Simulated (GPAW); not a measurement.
# Se K-edge XANES of Al2ZnSe4 (I-4), part 2 of 2

What does one-electron theory with a core hole give for the Se K edge of Al2ZnSe4 (I-4)?

GPAW 26.7.0; X-ray absorption from dipole matrix elements to empty bands, plane-wave PAW LDA.

So far. Step 2 (The field without a hole): The mesh shows a gap of 2.19 eV, so the hole is first treated in a charged cell, without the excited electron.

## 4. Spectrum with FCH, Se atom 1

The holes are 6.7 Å apart. In GPAW the data set carries the hole's charge, so charge=0 means a charged cell and charge=-1 a neutral one. The excited electron is left out and a uniform background balances the charge. After the field has converged, empty bands are computed with the density fixed and the dipole matrix elements are summed.

The absorber has 2 Al at 2.38 Å and 1 Zn at 2.44 Å (distorted pyramidal, site symmetry 1).

Contents of xas.py:

```python
import numpy as np
from ase import Atoms
from ase.parallel import parprint, paropen
from gpaw import GPAW, PW, FermiDirac, Mixer, MixerDif, setup_paths
from gpaw.test import gen
setup_paths.insert(0, '.')
gen('Se', name='fch1s', xcname='LDA', corehole=(1, 0, 1), write_xml=True)
from gpaw.mpi import world
world.barrier()

atoms = Atoms('Se8Zn2Al4',
    cell=[[-2.7515, 2.7515, 5.45],
     [2.7515, -2.7515, 5.45],
     [5.503, 5.503, 0]],
    scaled_positions=[[0.125, 0.615, 0.005],
     [0.625, 0.115, 0.505],
     [0.635, 0.625, 0.245],
     [0.135, 0.125, 0.745],
     [0.115, 0.625, 0.495],
     [0.615, 0.125, 0.995],
     [0.125, 0.135, 0.255],
     [0.625, 0.635, 0.755],
     [0, 0, 0],
     [0.5, 0.5, 0.5],
     [0.5, 0.5, 0],
     [0, 0, 0.5],
     [0.5, 0, 0.25],
     [0, 0.5, 0.75]],
    pbc=True)
atoms.calc = calc = GPAW(legacy_gpaw=True, mode=PW(430), xc='LDA', setups={0: 'fch1s'},
    kpts={'size': (2, 2, 2), 'gamma': True}, occupations=FermiDirac(0.02),
    charge=0, mixer=Mixer(0.1, 5, 50), maxiter=150,
    convergence={'density': 0.0001}, txt='scf.txt')
energy = atoms.get_potential_energy() + calc.get_reference_energy()
ef = calc.get_fermi_level()
out = dict(energy=energy, fermi=ef, forces=atoms.get_forces().tolist())
parprint(f'all-electron energy {energy:.4f} eV, Fermi level {ef:.4f} eV')
ev = np.array([[calc.get_eigenvalues(k, s) for k in range(len(calc.get_ibz_k_points()))] for s in range(calc.get_number_of_spins())])
out['homo'], out['lumo'], out['counts'] = ev[ev < ef].max(), ev[ev > ef].min(), sorted(set((ev < ef).sum((0, 2)).tolist()))
out['filled'] = (ev[:, 0] < ef).sum(1).tolist()

from ase.units import Ha
from gpaw.xas import dipole_matrix_elements
nb = int(calc.get_number_of_electrons() / 2) + 199
top, nb = nb, nb + 8 + nb // 12
nscf = calc.fixed_density(kpts={'size': (2, 2, 2), 'gamma': True}, nbands=nb,
    convergence={'bands': top, 'eigenstates': 1e-5}, maxiter=60, txt='nscf.txt')
cell = atoms.cell.array
ops = [cell.T @ U.T @ np.linalg.inv(cell.T) for U in nscf.wfs.kd.symmetry.op_scc]
filled = [42]  # bands filled in the ground state, by spin
E = np.arange(-6, 34, 0.1)
fwhm = np.interp(E, [4, 25], [2.33, 3.5])
Y, X, zero, highest = 0, 0, 1e9, 1e9
for spin in range(nscf.get_number_of_spins()):
    wfs = nscf.wfs
    A = dipole_matrix_elements(wfs.setups[0])
    eps = np.zeros((wfs.kd.nibzkpts, nb))
    d = np.zeros((3, A.shape[1], wfs.kd.nibzkpts, nb), complex)
    for kpt in wfs.kpt_u:
        if kpt.s == spin and 0 in kpt.P_ani:
            eps[kpt.k] = kpt.eps_n * Ha
            d[:, :, kpt.k] = (kpt.weight * wfs.nspins / 2) ** 0.5 * np.inner(A, kpt.P_ani[0])
    world.sum(eps)
    world.sum(d)
    T = np.einsum('amkn,bmkn->abkn', d, d.conj()).real
    T = sum(np.einsum('ai,ijkn,bj->abkn', R, T, R) for R in ops) / len(ops)
    empty = np.ones_like(eps, bool) & (np.arange(nb) >= filled[spin])
    zero, highest = min(zero, eps[empty].min()), min(highest, eps[:, top - 1].min())
    lines = [(eps, T, empty)] if spin == 0 else lines + [(eps, T, empty)]
for eps, T, empty in lines:
    f = np.einsum('aakn->akn', T).reshape(3, -1)
    x = eps.ravel() - zero
    w = np.interp(x, E, fwhm) / 2.35482
    g = np.exp(-0.5 * ((E[:, None] - x) / w) ** 2) / (w * (2 * np.pi) ** 0.5)
    Y = Y + (f * empty.ravel()) @ g.T
    X = X + (f * ~empty.ravel()) @ g.T
out.update(E=E.round(2).tolist(), xas=Y.tolist(), xes=X.tolist(), zero=zero, valid=highest - zero, nk=len(eps), nb=nb)
for i in range(0, len(E), 10):
    parprint(f'{E[i]:7.2f}', *(f'{v:10.3e}' for v in Y[:, i]))
import json
with paropen('out.json', 'w') as f:
    json.dump(out, f)
```

Command:

```
$ OMP_NUM_THREADS=1 mpirun -n 4 gpaw python xas.py
```

Numbers of over 12 decimals in the logs are rounded to 6 here.

Log:

```text
Input parameters:
  convergence: {density: 0.0001}
  kpts: {gamma: True,
         size: (2, 2, 2)}
  maxiter: 150
  mixer: {backend: pulay,
          beta: 0.1,
          method: separate,
          nmaxold: 5,
          weight: 50}
  mode: {ecut: 430.0,
         name: pw}
  occupations: {fixmagmom: False,
                name: fermi-dirac,
                width: 0.02}
  setups: {0: fch1s}

Initialize ...

[... PAW data sets ...]

Reference energy: -639345.695210  # eV

Spin-paired calculation

[... convergence settings ...]
Symmetries present (total): 1
  [... symmetry matrices ...]

8 k-points: 2 x 2 x 2 Monkhorst-Pack grid + [1/4,1/4,1/4]
8 k-points in the irreducible part of the Brillouin zone
       k-points in crystal coordinates                weights
   0:     0.00000000    0.00000000    0.00000000          1/8
   1:     0.00000000    0.00000000    0.50000000          1/8
   2:     0.00000000    0.50000000    0.00000000          1/8
   3:     0.00000000    0.50000000    0.50000000          1/8
   4:     0.50000000    0.00000000    0.00000000          1/8
   5:     0.50000000    0.00000000    0.50000000          1/8
   6:     0.50000000    0.50000000    0.00000000          1/8
   7:     0.50000000    0.50000000    0.50000000          1/8

Wave functions: Plane wave expansion
  Cutoff energy: 430.000 eV
  Number of coefficients (min, max): 6680, 6708
  Pulay-stress correction: 0.000000 eV/Ang^3 (de/decut=0.000000)
  Using FFTW library
  Wavefunction extrapolation:
    Improved wavefunction reuse through dual PAW basis

Occupation numbers: Fermi-Dirac:
  width: 0.0200  # eV

Eigensolver
   Davidson(niter=2)

Densities:
  Coarse grid: 35*35*40 grid
  Fine grid: 70*70*80 grid
  Total Charge: 1.000000

Density mixing:
  Method: separate
  Backend: pulay
  Linear mixing parameter: 0.1
  old densities: 5
  Width of damping distribution: 1.1
  Damping of long wavelength oscillations: 50

[... Hamiltonian set-up ...]
Number of atoms: 14
Number of atomic orbitals: 66
Number of bands in calculation: 55
Number of valence electrons: 84
Bands to converge: occupied

... initialized

Initializing position-dependent things.

Density initialized from atomic densities
Creating initial wave functions:
  55 bands from LCAO basis set

                    Se

            Se        Se
             Se Zn
        Al
                   Se
         Al            Al
          Se        Se
            Se
                Al

        Zn

Atomic positions and initial magnetic moments

Positions:
   0 Se     1.375750   -1.320720    4.033000    ( 0.0000,  0.0000,  0.0000)
   1 Se     1.375750    4.182280    4.033000    ( 0.0000,  0.0000,  0.0000)
   2 Se     1.320720    1.375750    6.867000    ( 0.0000,  0.0000,  0.0000)
   3 Se     4.072220    4.127250    1.417000    ( 0.0000,  0.0000,  0.0000)
   4 Se     4.127250    1.320720    4.033000    ( 0.0000,  0.0000,  0.0000)
   5 Se     4.127250    6.823720    4.033000    ( 0.0000,  0.0000,  0.0000)
   6 Se     1.430780    1.375750    1.417000    ( 0.0000,  0.0000,  0.0000)
[...]
11 Al     2.751500    2.751500    0.000000    ( 0.0000,  0.0000,  0.0000)
  12 Al     0.000000    2.751500    2.725000    ( 0.0000,  0.0000,  0.0000)
  13 Al     5.503000    2.751500    2.725000    ( 0.0000,  0.0000,  0.0000)

Unit cell:
           periodic     x           y           z      points  spacing
  1. axis:    yes   -2.751500    2.751500    5.450000    35     0.1810
  2. axis:    yes    2.751500   -2.751500    5.450000    35     0.1810
  3. axis:    yes    5.503000    5.503000    0.000000    40     0.1946

  Lengths:   6.696567   6.696567   7.782417
  Angles:   90.000000  90.000000  71.052401

Effective grid spacing dv^(1/3) = 0.1889

iter:   1   -82.011557
iter:   2   -81.264997   -1.00  -1.03
iter:   3   -79.795509   -1.17  -1.09
iter:   4   -79.731404   -1.96  -1.32
iter:   5   -79.660568   -2.23  -1.43
iter:   6   -79.628410   -2.75  -1.88
iter:   7   -79.610779   -3.18  -2.12
iter:   8   -79.610009c  -4.30  -2.65
iter:   9   -79.608619c  -3.67  -2.73
iter:  10   -79.608282c  -5.20  -3.20
iter:  11   -79.608126c  -5.05  -3.28
iter:  12   -79.608127c  -5.75  -3.48
iter:  13   -79.608130c  -6.14  -3.61
iter:  14   -79.608117c  -6.33  -4.00
iter:  15   -79.608116c  -7.04  -4.21c
iter:  16   -79.608116c  -7.83c -4.46c

Converged after 16 iterations.

Dipole moment: (0.218411, -0.511864, -30.125622) |e|*Ang

Energy contributions relative to reference atoms: (reference = -639345.695210)

Kinetic:        +94.151347
Potential:     -100.000925
External:        +0.000000
XC:             -73.336014
Entropy (-ST):   -0.000000
Local:           -0.422523
SIC:             +0.000000
--------------------------
Free energy:    -79.608116
Extrapolated:   -79.608116

Showing only first 2 kpts
 Kpt  Band  Eigenvalues  Occupancy
  0    40      3.61404    2.00000
  0    41      3.70191    2.00000
  0    42      5.38783    0.00000
  0    43      6.15698    0.00000

  1    40      3.42076    2.00000
  1    41      3.65865    2.00000
  1    42      6.18309    0.00000
[...]
Fermi level: 4.30442

Gap: 1.686 eV
Transition (v -> c):
  (s=0, k=0, n=41, [0.00, 0.00, 0.00]) -> (s=0, k=0, n=42, [0.00, 0.00, 0.00])
No difference between direct/indirect transitions

Forces in eV/Ang:
  0 Se    0.57347    0.33770   -0.41725
  1 Se    0.30127    0.06921   -0.08336
  2 Se   -0.11262    0.06433   -0.10252
  3 Se    0.07388    0.65048    0.21659
  4 Se   -0.05488    0.29847   -0.12370
  5 Se   -0.31603   -0.23882   -0.24171
  6 Se   -0.21567   -0.39358   -0.04726
[...]
11 Al    0.17208   -0.29339   -0.10199
 12 Al    0.12114    0.11331    0.07894
 13 Al   -0.75073   -0.80766   -0.96028
Scalar-relativistic atomic LDA calculation for Se (Selenium, Z=34)
Core hole in 1s state (1s occupation: 1.0)
600 radial gridpoints.
|------------------------------------------------|
|------------------------------------------------|
[... the atom generator's iteration count ...]

Energy contributions:
-------------------------
Kinetic:    +1992.176532
XC:           -74.936171
Potential:  -3877.301897
-------------------------
Total:      -1960.061536

state      eigenvalue         ekin         rmax
-----------------------------------------------
1s^1.0 :  -473.814066   594.491378        0.029
2s^2.0 :   -62.777713   119.273514        0.162
2p^6.0 :   -56.419235   117.661311        0.128
3s^2.0 :    -8.945456    28.579454        0.490
3p^6.0 :    -6.765340    26.386029        0.482
3d^10.0:    -2.900021    21.587394        0.429
4s^2.0 :    -1.105925     4.504829        1.414
4p^4.0 :    -0.649487     3.202895        1.619
-----------------------------------------------
(units: Bohr and Hartree)

Generating PAW setup
Kinetic energy of the core from tauc = 1992.701229521997
Cutoffs:
rc(s)=1.600
rc(p)=1.900
rc(d)=1.600
rc(vbar)=1.440
rc(comp)=1.600
rc(nct)=1.900

Kinetic energy of the core states: 1970.355293
Charge: 1.0
Core electrons: 27.0
Valence electrons: 6.0
Pseudo-core charge: 0.688517
Shape function alpha=3.906
Pseudo-electron charge 7.123653
state    eigenvalue         norm
--------------------------------
4s(2) :    -1.105925     1.147115
*s    :    -0.105925
4p(4) :    -0.649487     1.035227
*p    :     0.350513
*d    :     0.000000
--------------------------------

Diagonalizing with gridspacing h=0.050

state   all-electron     PAW
-------------------------------
4s:      -1.105925    -1.106630
4p:      -0.649487    -0.650084
*d:                   -0.134651
*f:                   -0.017877
-------------------------------
all-electron energy -639425.3033 eV, Fermi level 4.3044 eV
[...]
31.00  6.102e-08  6.064e-08  7.836e-08
  32.00  5.516e-08  5.623e-08  7.428e-08
  33.00  5.591e-08  5.752e-08  7.051e-08
```

Run time: 2.3 min. Hardware: 4 MPI ranks of Arm Neoverse V2, shared host; peak memory 0.48 GiB; 9 min of CPU time.

The Se K spectrum, Se atom 1, full core hole (charged cell) (energy from the lowest empty level; intensity scaled to a mean of 1 over the first 20 eV; polarised curves are means over the symmetry-equivalent atoms):

```csv
E (eV),isotropic,ε ⊥ c,ε ∥ c
-2.0,0.00,0.00,0.01
-1.5,0.02,0.02,0.02
-1.0,0.05,0.05,0.06
-0.5,0.13,0.13,0.14
0.0,0.28,0.29,0.28
0.5,0.52,0.54,0.49
1.0,0.81,0.84,0.76
1.5,1.10,1.12,1.04
2.0,1.32,1.33,1.31
2.5,1.46,1.43,1.50
3.0,1.50,1.47,1.57
3.5,1.45,1.43,1.49
4.0,1.34,1.34,1.33
4.5,1.21,1.24,1.16
5.0,1.13,1.16,1.05
5.5,1.09,1.11,1.04
6.0,1.07,1.06,1.07
6.5,1.05,1.01,1.12
7.0,1.03,0.97,1.14
7.5,1.01,0.96,1.11
8.0,1.00,0.98,1.05
8.5,1.02,1.02,1.01
9.0,1.05,1.08,1.00
9.5,1.08,1.11,1.02
10.0,1.07,1.10,1.01
10.5,1.01,1.03,0.96
11.0,0.90,0.93,0.86
11.5,0.80,0.82,0.75
12.0,0.72,0.74,0.68
12.5,0.69,0.70,0.68
13.0,0.70,0.69,0.72
13.5,0.73,0.70,0.79
14.0,0.75,0.71,0.85
14.5,0.77,0.72,0.87
15.0,0.78,0.74,0.85
15.5,0.79,0.77,0.83
16.0,0.83,0.84,0.82
16.5,0.90,0.93,0.85
17.0,0.99,1.03,0.91
17.5,1.08,1.13,0.98
18.0,1.14,1.19,1.04
18.5,1.15,1.19,1.06
19.0,1.12,1.15,1.04
19.5,1.05,1.08,0.99
20.0,0.97,0.98,0.94
20.5,0.89,0.89,0.90
21.0,0.83,0.81,0.89
21.5,0.80,0.75,0.90
22.0,0.78,0.71,0.92
22.5,0.78,0.70,0.94
23.0,0.78,0.70,0.94
23.5,0.78,0.71,0.91
24.0,0.79,0.74,0.87
24.5,0.81,0.80,0.83
25.0,0.84,0.87,0.79
25.5,0.89,0.95,0.77
26.0,0.94,1.03,0.77
26.5,0.99,1.08,0.80
27.0,1.02,1.11,0.84
27.5,1.02,1.09,0.88
28.0,1.01,1.05,0.92
28.5,0.97,0.98,0.93
29.0,0.92,0.91,0.93
29.5,0.86,0.83,0.91
30.0,0.79,0.75,0.88
30.5,0.74,0.68,0.84
31.0,0.69,0.63,0.81
31.5,0.66,0.60,0.79
32.0,0.64,0.58,0.77
```

Main maxima below 30 eV (height): 3.0 eV (1.50), 9.6 eV (1.08), 18.4 eV (1.15) and 27.4 eV (1.02). A K edge sees empty p states on the absorber.

The energy difference (zero at 12672 eV) isn't read as a photon energy: for so heavy an absorber the terms left out (the hole's spin, the functional's error) amount to tens of eV or more.

## 5. Reference energy of the cell

The cell and mesh change for the next run, so it gets a reference energy of its own.

Contents of scf.py:

```python
import numpy as np
from ase import Atoms
from ase.parallel import parprint, paropen
from gpaw import GPAW, PW, FermiDirac, Mixer, MixerDif, setup_paths
from gpaw.test import gen
setup_paths.insert(0, '.')
gen('Se', name='nch1s', xcname='LDA', corehole=(1, 0, 0), write_xml=True)
from gpaw.mpi import world
world.barrier()

atoms = Atoms('Se4ZnAl2',
    cell=[[-5.503, 0, 0],
     [0, 5.503, 0],
     [2.7515, -2.7515, -5.45]],
    scaled_positions=[[0.38, 0.39, 0.26],
     [0.13, 0.62, 0.74],
     [0.88, 0.87, 0.26],
     [0.61, 0.12, 0.74],
     [0, 0, 0],
     [0.5, 0.5, 0],
     [0.75, 0.25, 0.5]],
    pbc=True)
atoms.calc = calc = GPAW(legacy_gpaw=True, mode=PW(430), xc='LDA', setups={0: 'nch1s'},
    kpts={'size': (3, 3, 3), 'gamma': True}, occupations=FermiDirac(0.02),
    charge=0, mixer=Mixer(0.1, 5, 50), maxiter=150,
    convergence={'density': 0.0001}, txt='scf.txt')
energy = atoms.get_potential_energy() + calc.get_reference_energy()
ef = calc.get_fermi_level()
out = dict(energy=energy, fermi=ef, forces=atoms.get_forces().tolist())
parprint(f'all-electron energy {energy:.4f} eV, Fermi level {ef:.4f} eV')
ev = np.array([[calc.get_eigenvalues(k, s) for k in range(len(calc.get_ibz_k_points()))] for s in range(calc.get_number_of_spins())])
out['homo'], out['lumo'], out['counts'] = ev[ev < ef].max(), ev[ev > ef].min(), sorted(set((ev < ef).sum((0, 2)).tolist()))
out['filled'] = (ev[:, 0] < ef).sum(1).tolist()
import json
with paropen('out.json', 'w') as f:
    json.dump(out, f)
```

Command:

```
$ OMP_NUM_THREADS=1 mpirun -n 4 gpaw python scf.py
```

Log:

```text
Input parameters:
  convergence: {density: 0.0001}
  kpts: {gamma: True,
         size: (3, 3, 3)}
  maxiter: 150
  mixer: {backend: pulay,
          beta: 0.1,
          method: separate,
          nmaxold: 5,
          weight: 50}
  mode: {ecut: 430.0,
         name: pw}
  occupations: {fixmagmom: False,
                name: fermi-dirac,
                width: 0.02}
  setups: {0: nch1s}

Initialize ...

[...]
4s(2) :    -0.642093     1.095786
*s    :     0.357907
4p(4) :    -0.244602     1.027373
*p    :     0.755398
*d    :     0.000000
--------------------------------

Diagonalizing with gridspacing h=0.050

state   all-electron     PAW
-------------------------------
4s:      -0.642093    -0.642657
4p:      -0.244602    -0.244988
*d:                    0.040490
*f:                    0.073581
-------------------------------
all-electron energy -326045.9224 eV, Fermi level 4.2873 eV
[key lines of the parts left out:]
Converged after 15 iterations.
Dipole moment: (-2.186894, -2.186894, 0.000000) |e|*Ang
Free energy:    -32.483530
Fermi level: 4.28732
```

Elapsed: 11 s, on 4 MPI ranks; peak memory 0.22 GiB.

Reference energy: -326045.922 eV with the cores included.

## 6. Spectrum with FCH, Se atom 1

A smaller cell brings the holes closer; here they are 5.5 Å apart.

Changed against the first core-hole run: supercell atoms from 14 to 7; the field's mesh follows (2×2×2 to 3×3×3).

xas.py: that of step 4 with these lines changed.

```diff
@@ -10,23 +10,16 @@
 
-atoms = Atoms('Se8Zn2Al4',
-    cell=[[-2.7515, 2.7515, 5.45],
-     [2.7515, -2.7515, 5.45],
-     [5.503, 5.503, 0]],
-    scaled_positions=[[0.125, 0.615, 0.005],
-     [0.625, 0.115, 0.505],
-     [0.635, 0.625, 0.245],
-     [0.135, 0.125, 0.745],
-     [0.115, 0.625, 0.495],
-     [0.615, 0.125, 0.995],
-     [0.125, 0.135, 0.255],
-     [0.625, 0.635, 0.755],
+atoms = Atoms('Se4ZnAl2',
+    cell=[[-5.503, 0, 0],
+     [0, 5.503, 0],
+     [2.7515, -2.7515, -5.45]],
+    scaled_positions=[[0.38, 0.39, 0.26],
+     [0.13, 0.62, 0.74],
+     [0.88, 0.87, 0.26],
+     [0.61, 0.12, 0.74],
      [0, 0, 0],
-     [0.5, 0.5, 0.5],
      [0.5, 0.5, 0],
-     [0, 0, 0.5],
-     [0.5, 0, 0.25],
-     [0, 0.5, 0.75]],
+     [0.75, 0.25, 0.5]],
     pbc=True)
 atoms.calc = calc = GPAW(legacy_gpaw=True, mode=PW(430), xc='LDA', setups={0: 'fch1s'},
-    kpts={'size': (2, 2, 2), 'gamma': True}, occupations=FermiDirac(0.02),
+    kpts={'size': (3, 3, 3), 'gamma': True}, occupations=FermiDirac(0.02),
     charge=0, mixer=Mixer(0.1, 5, 50), maxiter=150,
@@ -43,5 +36,5 @@
 from gpaw.xas import dipole_matrix_elements
-nb = int(calc.get_number_of_electrons() / 2) + 199
+nb = int(calc.get_number_of_electrons() / 2) + 101
 top, nb = nb, nb + 8 + nb // 12
-nscf = calc.fixed_density(kpts={'size': (2, 2, 2), 'gamma': True}, nbands=nb,
+nscf = calc.fixed_density(kpts={'size': (3, 3, 3), 'gamma': True}, nbands=nb,
     convergence={'bands': top, 'eigenstates': 1e-5}, maxiter=60, txt='nscf.txt')
@@ -49,3 +42,3 @@
 ops = [cell.T @ U.T @ np.linalg.inv(cell.T) for U in nscf.wfs.kd.symmetry.op_scc]
-filled = [42]  # bands filled in the ground state, by spin
+filled = [21]  # bands filled in the ground state, by spin
 E = np.arange(-6, 34, 0.1)
```

Command:

```
$ OMP_NUM_THREADS=1 mpirun -n 4 gpaw python xas.py
```

Log:

```text
Input parameters:
  convergence: {density: 0.0001}
  kpts: {gamma: True,
         size: (3, 3, 3)}
  maxiter: 150
  mixer: {backend: pulay,
          beta: 0.1,
          method: separate,
          nmaxold: 5,
          weight: 50}
  mode: {ecut: 430.0,
         name: pw}
  occupations: {fixmagmom: False,
                name: fermi-dirac,
                width: 0.02}
  setups: {0: fch1s}

Initialize ...

[...]
*p    :     0.350513
*d    :     0.000000
--------------------------------

Diagonalizing with gridspacing h=0.050

state   all-electron     PAW
-------------------------------
4s:      -1.105925    -1.106630
4p:      -0.649487    -0.650084
*d:                   -0.134651
*f:                   -0.017877
-------------------------------
all-electron energy -313379.7753 eV, Fermi level 4.4158 eV
[...]
32.00  6.818e-08  6.589e-08  7.088e-08
  33.00  6.858e-08  6.865e-08  6.914e-08
[key lines of the parts left out:]
Converged after 16 iterations.
Dipole moment: (-2.175657, -2.278152, 0.367542) |e|*Ang
Free energy:    -47.518986
Fermi level: 4.41581
```

Wall time 52 s (4 MPI ranks); peak memory 0.29 GiB.

```csv
E (eV),first run,this run
-2.0,0.00,0.00
-1.0,0.05,0.03
0.0,0.28,0.20
1.0,0.81,0.72
2.0,1.32,1.24
3.0,1.50,1.38
4.0,1.34,1.31
5.0,1.13,1.23
6.0,1.07,1.21
7.0,1.03,1.18
8.0,1.00,1.09
9.0,1.05,1.00
10.0,1.07,0.91
11.0,0.90,0.85
12.0,0.72,0.85
13.0,0.70,0.84
14.0,0.75,0.82
15.0,0.78,0.82
16.0,0.83,0.89
17.0,0.99,0.97
18.0,1.14,1.00
19.0,1.12,0.98
20.0,0.97,0.96
21.0,0.83,0.93
22.0,0.78,0.90
23.0,0.78,0.87
24.0,0.79,0.88
25.0,0.84,0.91
26.0,0.94,0.95
27.0,1.02,0.94
28.0,1.01,0.91
29.0,0.92,0.86
30.0,0.79,0.80
31.0,0.69,0.75
32.0,0.64,0.72
```

Against the first run the r.m.s. difference is 10 %. The highest intensity below 24 eV goes from 3.0 eV (1.50) to 3.0 eV (1.38).

The photon energy of the zero moves by -0.23 eV.

## 7. What came out

```json
{
  "absorber and edge": "Se K, atom 1 of the ground-state input (counted from 1)",
  "surroundings": "2 Al at 2.38 Å and 1 Zn at 2.44 Å (distorted pyramidal, site symmetry 1)",
  "highest intensity below 24 eV": "3.0 eV above the zero, height 1.50"
}
```

In words: The Se K edge of atom 1, with 2 Al at 2.38 Å and 1 Zn at 2.44 Å (distorted pyramidal, site symmetry 1), has its highest intensity of the first 24 eV at 3.0 eV above the zero, 1.5 times the mean level of the first 20 eV (Gaussian full width 2.33 eV up to 4 eV, rising linearly to 3.5 eV at 25 eV). Changing the supercell atoms from 14 to 7 alters the shape by 10 % r.m.s., a modest effect on the whole. The script folds with a Gaussian, whereas the core hole's own line is a Lorentzian, so the onset is too steep and the first peak too high. The mesh is coarse (0.50 Å⁻¹ between points), so small maxima may be mesh ripples. Lifetime broadening is put in by hand, and intensities beyond about 20 eV depend on it and on the partial waves; weight that the partial waves miss at high energy is lost. The structure is a published determination, not relaxed.

[Banner, clock and machine lines of the logs are left out without a mark of their own.]

[Logs are printed without paths, hosts, clocks, repeated set-up lines and the standing remarks that a program may print on its own settings, such as how far it seeks lower states.]

[Hosts, paths, dates, database ids (printed as entryN), source tags and the programs' standing remarks are cut or masked in the printed files.]

[Lists of maxima count a maximum above −3 eV only where it reaches 4 % of the highest in the window and stands out from its surroundings by 2 % of it (1.5 % where it reaches 55 %); shoulders and weaker maxima are passed over, and of the rest the first, up to two pre-edge ones and the few strongest are named.]
